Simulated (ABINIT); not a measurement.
# WO3 (Pm-3m): a self-consistent loop beyond G0W0, cycle by cycle, part 3 of 3

Wanted: G0W0 and self-consistent gaps of WO3 (Pm-3m), with the cost of the cycles.

ABINIT 10.8.3; LDA and many-body steps on it, plane waves. Known limits of the many-body steps: not at the basis limit; no spin-orbit coupling; coarse k mesh.

So far. Step 10 (evGW, cycle 1): Against G0W0 in ABINIT (4×4×4 mesh, 52 bands, screening to 106.1 eV, Godby-Needs plasmon pole), the gap moves by +0.484 eV. Step 13 (evGW, cycle 2): Against the cycle before, the gap moves by +0.059 eV.

## 14. Screening, 4×4×4 mesh, 52 bands, screening to 106.1 eV

This step: RPA screening on LDA, plane waves, norm-conserving pseudopotentials.

run.abi reads:

```
acell 3*1.0 Angstrom
rprim 
  3.806204750000 0.000000000000 0.000000000000
  0.000000000000 3.806204750000 0.000000000000
  0.000000000000 0.000000000000 3.806204750000
ntypat 2
znucl 74 8
natom 4
typat 1 2 2 2
xred 
  0.000000000000 0.000000000000 0.000000000000
  0.000000000000 0.000000000000 0.500000000000
  0.000000000000 0.500000000000 0.000000000000
  0.500000000000 0.000000000000 0.000000000000
pp_dirpath "pseudos"
pseudos "W.upf, O.upf"
ecut 36
ngkpt 4 4 4
nshiftk 1
shiftk 0 0 0
kptopt 1
chksymbreak 0
istwfk *1
occopt 1
irdwfk 1
optdriver 3
nband 52
ecuteps 3.9
inclvkb 2
awtr 1
symchi 1
gwcalctyp 10
mbpt_sciss 1.862 eV
nqptdm 1
qptdm 
  0 0 0
indata_prefix "in"
outdata_prefix "out"
tmpdata_prefix "tmp"
```

Command:

```
$ OMP_NUM_THREADS=1 mpirun -n 8 abinit run.abi > log
```

Numbers of over 12 decimals in the logs are rounded to 6 here.

The log of the run:

```text
.Version 10.8.3 of ABINIT. v10.8.2 released Aug 2026.

 Symmetries : space group Pm -3 m (#221); Bravais cP (primitive cubic)
[... echo of the input left out ...]
== DATASET  1 ==================================================================
-   mpi_nproc: 8, omp_nthreads: 1 (-1 if OMP is not activated)

--- !DatasetInfo
iteration_state: {dtset: 1, }
dimensions: {natom: 4, nkpt: 10, mband: 52, nsppol: 1, nspinor: 1, nspden: 1, mpw: 3887, }
cutoff_energies: {ecut:  36.0, pawecutdg:  -1.0, }
[...]
[... chi0 elements left out ...]
 For q-point:  0.000010 0.000020 0.000030
  dielectric constant =   9.8048
  dielectric constant without local fields =  10.0673

  Average fulfillment of the sum rule on Im[epsilon] for q-point    1 :     46.52  [%]
[... wings left out ...]
== END DATASET(S) ==============================================================
================================================================================

 -outvars: echo values of variables after computation  --------
           etotal      0.0000000000E+00
            nband          52
             nkpt          10
          spgroup         221
 [... the other variables as echoed above ...]

 Calculation completed.
```

It took 7.3 s on 8 MPI ranks of Arm Neoverse N1, shared host; peak memory 1.2 GiB.

Numbers from this step:

- ε∞ with local fields, on this mesh, along the program's q direction: 9.805
- the same without local fields: 10.07
- plasma frequency: 28.29 eV
- plane waves in the screening matrix: 147

This screening uses the functional's bands under a rigid shift, the mean opening of the cycle before.

## 15. Screening, 4×4×4 mesh, 52 bands, screening to 106.1 eV

This step: RPA screening on LDA from quasiparticle energies, plane waves, norm-conserving pseudopotentials.

Edit run.abi of step 14 so:

```diff
@@ -31,7 +31,15 @@
 symchi 1
+irdqps 1
 gwcalctyp 10
-mbpt_sciss 1.862 eV
-nqptdm 1
+nqptdm 9
 qptdm 
-  0 0 0
+  0.2500000000 0.0000000000 0.0000000000
+  0.5000000000 0.0000000000 0.0000000000
+  0.2500000000 0.2500000000 0.0000000000
+  0.5000000000 0.2500000000 0.0000000000
+  0.5000000000 0.5000000000 0.0000000000
+  0.2500000000 0.2500000000 0.2500000000
+  0.5000000000 0.2500000000 0.2500000000
+  0.5000000000 0.5000000000 0.2500000000
+  0.5000000000 0.5000000000 0.5000000000
 indata_prefix "in"
```

mrgscr.stdin reads:

```
2
merged
q0_SCR
out_SCR
1
```

Command:

```
$ OMP_NUM_THREADS=1 mpirun -n 8 abinit run.abi > log; mrgscr < mrgscr.stdin
```

The log of the run:

```text
.Version 10.8.3 of ABINIT. v10.8.2 released Aug 2026.

 Symmetries : space group Pm -3 m (#221); Bravais cP (primitive cubic)
[... echo of the input left out ...]
== DATASET  1 ==================================================================
-   mpi_nproc: 8, omp_nthreads: 1 (-1 if OMP is not activated)

--- !DatasetInfo
iteration_state: {dtset: 1, }
dimensions: {natom: 4, nkpt: 10, mband: 52, nsppol: 1, nspinor: 1, nspden: 1, mpw: 3887, }
cutoff_energies: {ecut:  36.0, pawecutdg:  -1.0, }
[...]
q-point number  1        q = ( 0.250000, 0.000000, 0.000000) [r.l.u.]
--------------------------------------------------------------------------------
[... chi0 elements left out ...]
  Average fulfillment of the sum rule on Im[epsilon] for q-point    2 :     71.90  [%]

--------------------------------------------------------------------------------
  q-point number  2        q = ( 0.500000, 0.000000, 0.000000) [r.l.u.]
--------------------------------------------------------------------------------
[... chi0 elements left out ...]
  Average fulfillment of the sum rule on Im[epsilon] for q-point    3 :     61.00  [%]

 [... 7 further q-points ...]
```

Wall time 14 s (8 MPI ranks); peak memory 1.1 GiB; 1.9 min of CPU time.

Numbers from this step:

```
plasma frequency                    : 28.29 eV
plane waves in the screening matrix : 147
```

This screening reads the quasiparticle levels of the cycle before.

## 16. evGW, cycle 3

This step: evGW on LDA, plane waves, norm-conserving pseudopotentials.

Edit run.abi of step 15 so:

```diff
@@ -25,12 +25,10 @@
 irdwfk 1
-optdriver 3
+optdriver 4
 nband 52
-ecuteps 3.9
-inclvkb 2
-awtr 1
-symchi 1
-irdqps 1
 gwcalctyp 10
-nqptdm 9
-qptdm 
+ecutsigx 36
+symsigma 1
+nkptgw 10
+kptgw 
+  0.0000000000 0.0000000000 0.0000000000
   0.2500000000 0.0000000000 0.0000000000
@@ -44,2 +42,17 @@
   0.5000000000 0.5000000000 0.5000000000
+bdgw 
+  8 25
+  8 25
+  8 25
+  8 25
+  8 25
+  8 25
+  8 25
+  8 25
+  8 25
+  8 25
+ecuteps 3.9
+irdscr 1
+ppmodel 1
+irdqps 1
 indata_prefix "in"
```

Command:

```
$ OMP_NUM_THREADS=1 mpirun -n 8 abinit run.abi > log
```

The log of the run:

```text
.Version 10.8.3 of ABINIT. v10.8.2 released Aug 2026.

 Symmetries : space group Pm -3 m (#221); Bravais cP (primitive cubic)
[... echo of the input left out ...]
== DATASET  1 ==================================================================
-   mpi_nproc: 8, omp_nthreads: 1 (-1 if OMP is not activated)

--- !DatasetInfo
iteration_state: {dtset: 1, }
dimensions: {natom: 4, nkpt: 10, mband: 52, nsppol: 1, nspinor: 1, nspden: 1, mpw: 3887, }
cutoff_energies: {ecut:  36.0, pawecutdg:  -1.0, }
[...]
.  kptgw no:  3; Maximum DeltaE = (   0.002   0.000) for band index: 17
[...]
.  kptgw no:  9; Maximum DeltaE = (   0.003   0.001) for band index: 17
.  kptgw no: 10; Maximum DeltaE = (  -0.002   0.001) for band index:  1

== END DATASET(S) ==============================================================
================================================================================

 -outvars: echo values of variables after computation  --------
           etotal      0.0000000000E+00
            nband          52
             nkpt          10
          spgroup         221
 [... the other variables as echoed above ...]

 Calculation completed.
```

Run time: 76 s. Hardware: 8 MPI ranks; peak memory 2.7 GiB; 10 min of CPU time.

Numbers from this step:

| Quantity | Value |
| --- | --- |
| quasiparticle gap on the mesh | 2.174 eV |
| gap of the density functional on the mesh | 0.5374 eV |
| k of the valence top | 0.5, 0.5, 0.5 |
| k of the conduction bottom | 0, 0, 0 |
| least direct quasiparticle gap on the computed points | 3.334 eV |

Against the cycle before, the gap moves by +0.009 eV.

## 17. Side by side

Times are wall times on 8 MPI ranks of Arm Neoverse N1, shared host, good to a factor of about two. A run's time includes the screening step that it read.

| run | mesh | bands | screening cutoff (eV) | DFT gap (eV) | gap on the mesh (eV) | direct (eV) | ε∞ used | time |
| --- | --- | --- | --- | --- | --- | --- | --- | --- |
| G0W0 | 4×4×4 | 52 | 106.1 | 0.537 | 1.622 | 2.765 | 16.55 | 24 s |
| evGW0, cycle 1 | 4×4×4 | 52 | 106.1 | 0.537 | 1.845 | 3.020 | 16.55 | 93 s |
| evGW0, cycle 2 | 4×4×4 | 52 | 106.1 | 0.537 | 1.755 | 2.915 | 16.55 | 94 s |
| evGW0, cycle 3 | 4×4×4 | 52 | 106.1 | 0.537 | 1.755 | 2.919 | 16.55 | 94 s |
| evGW, cycle 1 | 4×4×4 | 52 | 106.1 | 0.537 | 2.106 | 3.265 | 10.76 | 98 s |
| evGW, cycle 2 | 4×4×4 | 52 | 106.1 | 0.537 | 2.165 | 3.325 | 9.92 | 1.7 min |
| evGW, cycle 3 | 4×4×4 | 52 | 106.1 | 0.537 | 2.174 | 3.334 | 9.80 | 97 s |

## 18. Results

| Item | Value |
| --- | --- |
| G0W0 | 1.622 eV |
| evGW0, cycle 1 | 1.845 eV |
| evGW0, cycle 2 | 1.755 eV |
| evGW0, cycle 3 | 1.755 eV |
| evGW, cycle 1 | 2.106 eV |
| evGW, cycle 2 | 2.165 eV |
| evGW, cycle 3 | 2.174 eV |
| known limits | not at the basis limit; no spin-orbit coupling; coarse k mesh |

**Reading.** Only the bands that the input lists are updated; the others, empty or deep, keep the functional's energies or take a rigid shift. The evGW loop starts from the last levels of evGW0, so its cycles and time come on top of those. evGW0 ends at 1.75 eV, +0.13 eV from G0W0, after 3 cycles that took 3.8 min beside the first screening; the last moved the gap by 0.000 eV. evGW ends at 2.17 eV, +0.55 eV from G0W0, after 3 cycles that took 4.9 min beside the first screening; the last moved the gap by 0.009 eV. The first cycle of evGW0 takes the full correction, without the factor Z, so it overshoots the one-shot value. Bands and cutoff are finite, so the gap is not at the basis limit. The miss can reach some tenths of an eV and take either sign; the mesh is an error of its own. The 4×4×4 mesh is coarse for this cell, which bears on the long-range parts of exchange and screening. In the updated screening the q = 0 part is built from Kohn-Sham bands under a rigid shift, the other q from the quasiparticle levels. The many-body steps are scalar-relativistic: spin-orbit coupling is not in them.

[Paths, hosts, dates, memory and timing lines, banners, echoed tables and standing remarks are left out of the program output.]

[Logs are printed without paths, hosts, clocks, repeated set-up lines and the standing remarks that a program may print on its own settings, such as how far it seeks lower states.]

[Runs of the session that timed out or met a known fault of the program may be left out.]

[Hosts, paths, dates, database ids (printed as entryN), source tags and the programs' standing remarks are cut or masked in the printed files.]

[G0W0 gaps are taken among the corrected bands and points alone; a level outside them can change the order at an edge.]

[Where the unnamed code stands beside ABINIT at settings called matched, ABINIT's density can come from a denser mesh and the files from another edition; pairs whose starting gaps differed by over 0.03 eV were left out, so agreement reads better than it is.]
